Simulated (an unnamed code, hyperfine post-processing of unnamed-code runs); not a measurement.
# EPR parameters of La vacancy with 2 holes in La2O3

What spin and hyperfine couplings does La vacancy with 2 holes in La2O3 have?

Method: DFT, PBE+U, plane-wave PAW, PAW set soft_2, collinear spin, scalar-relativistic, in the unnamed code.

## (1) The starting structure

The cell holds 19 atoms: 7 La and 12 O. Its edges and angles: a = 7.267 Å, b = 7.267 Å, c = 7.862 Å, α = 74.3°, β = 74.3°, γ = 114.5°. It derives from La2O3. Nearest the centre at fractional (0.956, 0.710, 0.333): O12 at 2.36 Å, O16 at 2.44 Å, O13 at 2.51 Å, O15 at 2.51 Å, O8 at 2.72 Å, O11 at 2.72 Å, O10 at 2.72 Å, O18 at 3.67 Å. The cell carries charge −1.

## (2) Relaxation

The ions round the empty site move, and the couplings hang on their distances, so they are relaxed first in the fixed host cell.

input.yaml

```yaml
crystal:
  lattice:
    - [-1.96538894, -3.4041535, -6.11195352]
    - [-1.96538894, -3.4041535, 6.11195352]
    - [-7.86155576, 0.0, 0.0]
  atoms:
    - { symbol: La, position: [0.043548827, 0.289784507, 0.666666667] }
    - { symbol: La, position: [0.043548827, 0.289784507, 0.166666667] }
    - { symbol: La, position: [0.543548827, 0.789784507, 0.666666667] }
    - { symbol: La, position: [0.543548827, 0.789784507, 0.166666667] }
    - { symbol: La, position: [0.956451173, 0.710215493, 0.833333333] }
    - { symbol: La, position: [0.456451173, 0.210215493, 0.333333333] }
    - { symbol: La, position: [0.456451173, 0.210215493, 0.833333333] }
    - { symbol: O, position: [0.5, 0.5, 0.5] }
    - { symbol: O, position: [0.5, 0.5, 0.0] }
    - { symbol: O, position: [0.0, 0.0, 0.5] }
    - { symbol: O, position: [0.0, 0.0, 0.0] }
    - { symbol: O, position: [0.843721342, 0.489611992, 0.666666667] }
    - { symbol: O, position: [0.83656622, 0.47560998, 0.1560881], spin: 1.0 }
    - { symbol: O, position: [0.343721342, 0.989611992, 0.666666667] }
    - { symbol: O, position: [0.36830192, 1.00734568, 0.1560881], spin: 1.0 }
    - { symbol: O, position: [0.156278658, 0.510388008, 0.333333333] }
    - { symbol: O, position: [0.156278658, 0.510388008, 0.833333333] }
    - { symbol: O, position: [0.656278658, 0.010388008, 0.333333333] }
    - { symbol: O, position: [0.656278658, 0.010388008, 0.833333333] }
magnetization:
  spin_polarized: true
  initial_magnetization: 2
  spin_locking: { lock_magnetization: hard }
total_charge: -1
kpoints:
  mp_grid: { grid: [2, 2, 2] }
scf:
  lower_state_search: "off"
  occupations: { method: fermi_dirac, width: 0.01 }
hamiltonian:
  xc: pbe
  hubbard: [{ species: O, l: p, u_eff: 6 }]
output:
  efg:
    contact_densities: true
    quadrupole_moments_barn: { La: 0.206, O: -0.02558 }
  forces: true
relax:
  f_tol: 0.03
  max_steps: 40
```

Started as:

```
$ dft run input.yaml --threads 4 --pin off --max-ram 9216MiB --backend cpu --events-out ev --progress --plain --runs-dir out
```

Numbers of over 12 decimals in the logs are rounded to 6 here.

Output:

```text
[...]
La: output.efg is read without spin–orbit coupling, which moves field gradients at and beside such atoms by some per cent and up to a factor of two; PAW files take it under magnetization.noncollinear and magnetization.spin_orbit
Engine: dft, aarch64-unknown-linux-gnu
Pseudopotentials: kind: paw
Pseudopotential: La, paw, valence charge 11, recommended cutoff 420 eV (normal), La.paw
Pseudopotential: O, paw, valence charge 6, recommended cutoff 420 eV (normal), O.paw
Functional definition: PBE
  parameter kappa = 0.804
  parameter beta = 0.066725
  exchange = pbe_x(kappa = kappa, mu = beta*pi^2/3)
  correlation = pbe_c(beta = beta)
Crystal: 19 atoms, lattice volume = 327.135 Å³
Basis set: ecut = 420 eV, 6427 PW (Γ), exchange–correlation on 100×100×108 points (8 copies of the dense FFT grid, shifted against one another)
Bands: 95, of which v1, the nominal top of the filled ones, is band 75 counted from 1 (74 counted from 0)
Symmetry: 2 space group operations
Space group: Cm (ITA 8), of the structure as read, at distance tolerance 6.9e-5 Å
Magnetic group: BNS 8.32 (UNI 39), of the structure as read, at distance tolerance 6.9e-5 Å
k-points: 6 of 8
Non-local potential: La, projectors of the file, l = 0: 3, l = 1: 2, l = 2: 2, l = 3: 3
Non-local potential: O, projectors of the file, l = 0: 2, l = 1: 2, l = 2: 1
PAW form: soft (Blöchl's): semilocal exchange-correlation on the pseudo side does not see the compensation charge
PAW one-centre angular grid: La, 590 points (default); XC on 64 Gauss nodes
PAW one-centre angular grid: O, 110 points (default); XC on 64 Gauss nodes
[...]
atom  13  O  V_zz =   +28.553489   η = 0.0561   by run symmetry: allowed   C_q = -17.6610 MHz
            electrostatic potential = -626.195651 V   contact ρ = 2159.696991 e/Å³   contact ρ_s (e/Å³): all electrons +0.379016, valence +1.672768
[...]
atom  15  O  V_zz =   +28.553489   η = 0.0561   by run symmetry: allowed   C_q = -17.6610 MHz
            electrostatic potential = -626.195651 V   contact ρ = 2159.696967 e/Å³   contact ρ_s (e/Å³): all electrons +0.379045, valence +1.672768
[...]
Occupation matrices written to <dir>
--- Relaxed structure (16 steps of the walk, 14 accepted, 0 SCFs on fresh bases) ---
  F+E_penalty+E_count = -50548.52752265 eV   max|allowed force component| = 1.795e-2 eV/Å
  atoms:
    - { symbol: La, position: [0.035726, 0.301209, 0.663065] }
    - { symbol: La, position: [0.051542, 0.273801, 0.160930] }
    - { symbol: La, position: [0.554755, 0.791057, 0.654187] }
    - { symbol: La, position: [0.565269, 0.787528, 0.160930] }
    - { symbol: La, position: [0.962034, 0.720856, 0.815799] }
    - { symbol: La, position: [0.426302, 0.221289, 0.352409] }
    - { symbol: La, position: [0.463346, 0.222167, 0.815799] }
    - { symbol: O, position: [0.461740, 0.475111, 0.531494] }
    - { symbol: O, position: [0.523220, 0.491785, -0.015005] }
    - { symbol: O, position: [-0.0066049, 0.00676583, 0.531494] }
    - { symbol: O, position: [0.00496555, 0.031061, -0.036027] }
    - { symbol: O, position: [0.839937, 0.482235, 0.677828] }
    - { symbol: O, position: [0.840565, 0.501615, 0.182291] }
    - { symbol: O, position: [0.354864, 0.992730, 0.652406] }
    - { symbol: O, position: [0.316094, 0.977144, 0.182291] }
    - { symbol: O, position: [0.215881, 0.472456, 0.311663] }
    - { symbol: O, position: [0.159572, 0.521744, 0.843973] }
    - { symbol: O, position: [0.657484, 0.026507, 0.316009] }
    - { symbol: O, position: [0.634283, -0.00354535, 0.843973] }
[key lines of the parts left out:]
SCF converged after 10 iterations
Magnetization: 2.0000 μB (76.0000 up, 74.0000 down)
Free energy (F): -50548.527523 eV
Fermi energy:    8.755599 (↑ 9.442519, ↓ 8.755382) eV
```

The job ended after 2.7 min (4 threads of Arm Neoverse V1, shared host; peak memory 1.4 GiB).

Relaxation path:

| step | energy less that of the first step (eV) | largest force component (eV/Å) |
| --- | --- | --- |
| 1 | 0.0000 | 2.7287 |
| 2 | -1.8347 | 0.9022 |
| 3 | -2.2168 | 0.4566 |
| 4 | -2.3123 | 0.2523 |
| 5 | -2.3487 | 0.1464 |
| 6 | -2.3670 | 0.1125 |
| 7 | -2.3752 | 0.2001 |
| 8 | -2.3876 | 0.0916 |
| 9 | -2.3929 | 0.0877 |
| 10 | -2.3989 | 0.0742 |
| 11 | -2.4026 | 0.1093 |
| 12 | -2.4032 | 0.0620 |
| 13 | -2.3950 | 0.1609 |
| 14 | -2.4048 | 0.0346 |
| 15 | -2.4045 | 0.0436 |
| 16 | -2.4051 | 0.0179 |

Relaxation steps 13, 15 were tried and not accepted.

The run keeps the 2 symmetry operations that it works with, so distortions that break them were not tested.

The atoms that moved most (Å):

```
atom      dx      dy      dz  length
 O16   0.128  -0.074  -0.596   0.614
 O15  -0.044   0.281   0.134   0.314
 O13  -0.265  -0.102   0.134   0.314
 O11   0.212  -0.123   0.159   0.293
 La6  -0.112   0.065   0.252   0.283
  O8  -0.123   0.215   0.082   0.261
 O10  -0.248  -0.001   0.082   0.261
  O9   0.088  -0.051  -0.192   0.218
```

Final coordinates:

```cif
data_structure
_symmetry_space_group_name_H-M 'P 1'
_symmetry_Int_Tables_number 1
_cell_length_a 7.2668
_cell_length_b 7.2668
_cell_length_c 7.8616
_cell_angle_alpha 74.308
_cell_angle_beta 74.308
_cell_angle_gamma 114.507
_cell_volume 327.14
loop_
_atom_site_label
_atom_site_type_symbol
_atom_site_fract_x
_atom_site_fract_y
_atom_site_fract_z
_atom_site_occupancy
La1 La 0.03573 0.30121 0.66306 1
La2 La 0.05154 0.27380 0.16093 1
La3 La 0.55476 0.79106 0.65419 1
La4 La 0.56527 0.78753 0.16093 1
La5 La 0.96203 0.72086 0.81580 1
La6 La 0.42630 0.22129 0.35241 1
La7 La 0.46335 0.22217 0.81580 1
O8 O 0.46174 0.47511 0.53149 1
O9 O 0.52322 0.49178 0.98500 1
O10 O 0.99340 0.00677 0.53149 1
O11 O 0.00497 0.03106 0.96397 1
O12 O 0.83994 0.48224 0.67783 1
O13 O 0.84057 0.50161 0.18229 1
O14 O 0.35486 0.99273 0.65241 1
O15 O 0.31609 0.97714 0.18229 1
O16 O 0.21588 0.47246 0.31166 1
O17 O 0.15957 0.52174 0.84397 1
O18 O 0.65748 0.02651 0.31601 1
O19 O 0.63428 0.99645 0.84397 1
```

The relaxation ends 127 meV an atom lower, with a largest force component of 0.018 eV/Å.

## (3) The spin density

One collinear run gives the spin density, also at the nuclei. U = 6 eV on O is meant to offset the tendency of semilocal functionals to spread the spin.

input.yaml

```yaml
crystal:
  lattice:
    - [-1.96538894, -3.4041535, -6.11195352]
    - [-1.96538894, -3.4041535, 6.11195352]
    - [-7.86155576, 0.0, 0.0]
  atoms:
    - { symbol: La, position: [0.0357264017, 0.301208902, 0.6630646963] }
    - { symbol: La, position: [0.0515416523, 0.2738014203, 0.1609300028] }
    - { symbol: La, position: [0.5547553505, 0.7910573235, 0.6541873261] }
    - { symbol: La, position: [0.5652685769, 0.787528345, 0.1609300028] }
    - { symbol: La, position: [0.9620342303, 0.720855722, 0.815798523] }
    - { symbol: La, position: [0.426301933, 0.221288638, 0.3524094289] }
    - { symbol: La, position: [0.463345755, 0.2221672468, 0.815798523] }
    - { symbol: O, position: [0.4617398012, 0.4751105317, 0.5314943684] }
    - { symbol: O, position: [0.5232197922, 0.4917847555, -0.0150045477] }
    - { symbol: O, position: [-0.0066049, 0.0067658305, 0.5314943684] }
    - { symbol: O, position: [0.0049655537, 0.0310614616, -0.0360270153] }
    - { symbol: O, position: [0.8399371026, 0.4822353359, 0.6778275614] }
    - { symbol: O, position: [0.8405650216, 0.5016147727, 0.1822910944], spin: 0.89 }
    - { symbol: O, position: [0.3548637808, 0.9927299665, 0.6524062527] }
    - { symbol: O, position: [0.3160941329, 0.9771438841, 0.1822910944], spin: 0.89 }
    - { symbol: O, position: [0.21588072, 0.4724560182, 0.3116632618] }
    - { symbol: O, position: [0.1595724771, 0.5217443359, 0.8439728704] }
    - { symbol: O, position: [0.657484108, 0.0265070409, 0.316008851] }
    - { symbol: O, position: [0.6342827937, -0.0035453475, 0.8439728704] }
magnetization:
  spin_polarized: true
  initial_magnetization: 2
  spin_locking: { lock_magnetization: hard }
total_charge: -1
kpoints:
  mp_grid: { grid: [2, 2, 2] }
scf:
  lower_state_search: "off"
  occupations: { method: fermi_dirac, width: 0.01 }
hamiltonian:
  xc: pbe
  hubbard: [{ species: O, l: p, u_eff: 6 }]
output:
  efg:
    contact_densities: true
    quadrupole_moments_barn: { La: 0.206, O: -0.02558 }
  forces: true
# [... lines on directions and stored grids left out ...]
```

Output:

```text
[...]
Crystal: 19 atoms, lattice volume = 327.135 Å³
Basis set: ecut = 420 eV, 6427 PW (Γ), exchange–correlation on 100×100×108 points (8 copies of the dense FFT grid, shifted against one another)
Bands: 95, of which v1, the nominal top of the filled ones, is band 75 counted from 1 (74 counted from 0)
Symmetry: 2 space group operations
[...]
k-points: 6 of 8
[...]
Starting moments: Σ|m| = 2 μB on 19 of 19 sites
[...]
SCF iter   1: F=—  HF=-50544.502663 eV  |F-HF|=—  |Δ(HF+E_count)|=         —  Δρ=4.62e-2 (↑2.85e-2 ↓4.62e-2)  dr2=2.48e1  dr2_m=5.65e-1  M=2.000 μB ∫|m|=2.958 μB  β_m=0.30  ethr=3.10e-3  ⟨swp⟩=5.4  Hψ=4768  notcnv=0
[...]
SCF iter  21: F=-50548.527523 eV  HF=-50548.527523 eV  |F-HF|=1.13e-8  |Δ(HF+E_count)|=   1.01e-6  Δρ=1.26e-6 (↑9.73e-7 ↓1.26e-6)  dr2=1.64e-8  dr2_m=3.16e-10  M=2.000 μB ∫|m|=2.164 μB  ethr=3.59e-11  ⟨swp⟩=8.8  Hψ=9334  notcnv=0
SCF 1 converged in 21 iterations: F = -50548.527523 eV  dr2 = 1.64e-8
[...]
SCF converged after 21 iterations
[...]
Magnetization: 2.0000 μB (76.0000 up, 74.0000 down)
Absolute magnetization: 2.1667 μB (∫|ρ↑−ρ↓|, with the PAW one-centre terms)
[...]
Per-site moments (μB) at R_I (Å): [(-0.000283637, 0.950925), (-0.00176331, 0.938373), (0.000201889, 0.988563), (-0.00176331, 0.938373), (-0.000176726, 0.943543), (0.00142673, 0.930998), (-0.000176726, 0.943543), (0.012338, 1.025786), (0.00893837, 1.076686), (0.012338, 1.025786), (0.012956, 1.038468), (0.00240757, 0.943543), (0.887286, 1.032215), (0.00348315, 0.930998), (0.887286, 1.032215), (0.0089703, 0.938373), (0.00500955, 0.959583), (0.020822, 0.973794), (0.00500955, 0.959583)]
Free energy (F): -50548.527523 eV
[...]
Internal energy: -50548.527523 eV  (E = F + TS)
E sigma→0 (E₀):  -50548.527523 eV
Fermi energy:    8.755630 (↑ 9.442516, ↓ 8.755412) eV
[...]
--- Forces (eV/Å), atoms counted from 1 ---
  atom   1  La    -0.00158775     0.00091669    -0.00488738
  atom   2  La     0.00534411     0.01835429     0.00370319
  atom   3  La     0.01668689    -0.00963418     0.00438398
  atom   4  La    -0.01322323    -0.01380528     0.00370319
  atom   5  La     0.00281346    -0.00728538    -0.00476521
  atom   6  La    -0.00968453     0.00559137    -0.01108719
  atom   7  La     0.00771606     0.00120616    -0.00476521
  atom   8  O      0.00188373    -0.00510707     0.00130659
  atom   9  O     -0.00452104     0.00261022     0.00890706
  atom  10  O      0.00536472     0.00092217     0.00130659
  atom  11  O     -0.00329370     0.00190162    -0.00329340
  atom  12  O      0.00016246    -0.00009380    -0.00134116
  atom  13  O     -0.00244815    -0.00293910     0.00040023
  atom  14  O     -0.00023541     0.00013591     0.00027985
  atom  15  O      0.00132126     0.00358971     0.00040023
  atom  16  O      0.00082288    -0.00047509     0.00127904
  atom  17  O     -0.00215205     0.00420358     0.00205345
  atom  18  O     -0.00027419     0.00015830     0.00044454
  atom  19  O     -0.00471644    -0.00023806     0.00205345
  max |Σ_I F_I| component: 8.18e-5 eV/Å
[...]
atom   2  La V_zz =   +24.861065   η = 0.6780   by run symmetry: allowed   C_q = +123.8344 MHz
[...]
atom   3  La V_zz =    +9.344861   η = 0.3412   by run symmetry: allowed   C_q = +46.5473 MHz
[...]
atom   4  La V_zz =   +24.861065   η = 0.6780   by run symmetry: allowed   C_q = +123.8344 MHz
[...]
atom  13  O  V_zz =   +28.553443   η = 0.0561   by run symmetry: allowed   C_q = -17.6609 MHz
[...]
atom  15  O  V_zz =   +28.553443   η = 0.0561   by run symmetry: allowed   C_q = -17.6609 MHz
[...]
atom  18  O  V_zz =    +1.644559   η = 0.0351   by run symmetry: allowed   C_q = -1.0172 MHz
[...]
--- Band table (eV; the first three rows and the last of 12) ---
[...]
Occupation matrices written to <dir>
```

The job ended after 28 s (4 threads; peak memory 1.5 GiB; 1.8 min of CPU time).

The cell carries 2.00 μB, as the input holds it. Largest moments in the spheres: O (atom 13) +0.89, O (atom 15) +0.89, O (atom 18) +0.02, O (atom 11) +0.01, O (atom 10) +0.01 μB.

Contact couplings follow from the printed spin densities as A_iso = (4μ₀/3h) μB g_N μN ρ_s(0)/2S.

## (4) Cost against result

The results hang on the functional, so other levels are run on the same atoms. The run under PBE is left out, since its gap closes (under 0.06 eV).

Times are on 4 threads of Arm Neoverse V1, shared host.

| run | mesh | time | moment (μB) | g₁ | g₂ | g₃ | A_iso ¹⁷O, atom 15 (MHz) | A_iso ¹³⁹La, atom 3 (MHz) | A_iso ¹⁷O, atom 18 (MHz) |
| --- | --- | --- | --- | --- | --- | --- | --- | --- | --- |
| PBE+U O 6 eV | 2×2×2 | 28 s | 2.00 | - | - | - | -17.0 | 3.8 | -2.0 |
| r2SCAN | 2×2×2 | 48 s | 2.00 | - | - | - | -31.4 | 7.5 | -4.8 |

## (5) The spin Hamiltonian

The pieces are put together into a spin Hamiltonian.

S = 1; g wasn't computed and is set to the free-electron value. Hyperfine tensors: isotropic part from the all-electron contact density; dipolar part from the smooth density, without the atom's own one-centre part; atoms that lie as near to a second image of the centre are left out. Not all shells are listed.

```
atoms  nucleus  from the starting site (Å)  A_iso (MHz)     A₁    A₂    A₃
13 15      ¹⁷O                        2.21        -17.0  -78.0  13.4  13.7
    3    ¹³⁹La                        3.67          3.8    3.7   3.8   4.0
   18      ¹⁷O                        3.76         -2.0   -3.3  -1.7  -0.9
11 16      ¹⁷O                        3.02         -1.1   -2.1  -0.7  -0.4
 8 10      ¹⁷O                        2.95         -0.9   -1.6  -0.7  -0.5
   12      ¹⁷O                        2.44         -0.1   -0.5  -0.1   0.2
    1    ¹³⁹La                        3.73         -0.1   -0.2  -0.1   0.1
```

No spectrum is given, since the couplings at hand are too rough for one.

## (6) Results

| Item | Value |
| --- | --- |
| centre | La vacancy with 2 holes, cell charge -1 |
| spin | S = 1 |
| A on shell 1 | 2 × ¹⁷O, 2.21 Å from the starting site: -78.0, 13.4, 13.7 MHz |
| A on shell 2 | 1 × ¹³⁹La, 3.67 Å from the starting site: 3.7, 3.8, 4.0 MHz |
| A on shell 3 | 1 × ¹⁷O, 3.76 Å from the starting site: -3.3, -1.7, -0.9 MHz |

La vacancy with 2 holes in La2O3 has S = 1 (held by the input), and its largest isotropic coupling, -17 MHz, is to ¹⁷O, among the atoms that belong to one image of the centre. 44 % of the moment lies in the sphere of O (atom 13), which has 3 La at 2.50 to 2.69 Å round it. Contact couplings are scalar-relativistic, without spin-orbit terms, which matters on the heavy nuclei. The dipolar parts come from the smooth density alone and miss each atom's own share, so the anisotropy of the couplings is not to be trusted. One centre in a small periodic cell, at rest at 0 K, its charge balanced by a uniform background; outer atoms feel several images of the centre at once, so their couplings are too large for a dilute crystal. 

Not shown: 1 run that was refused.

[Logs are printed without paths, hosts, clocks, repeated set-up lines and the standing remarks that a program may print on its own settings, such as how far it seeks lower states.]

[Hosts, paths, dates, database ids (printed as entryN), source tags and the programs' standing remarks are cut or masked in the printed files.]
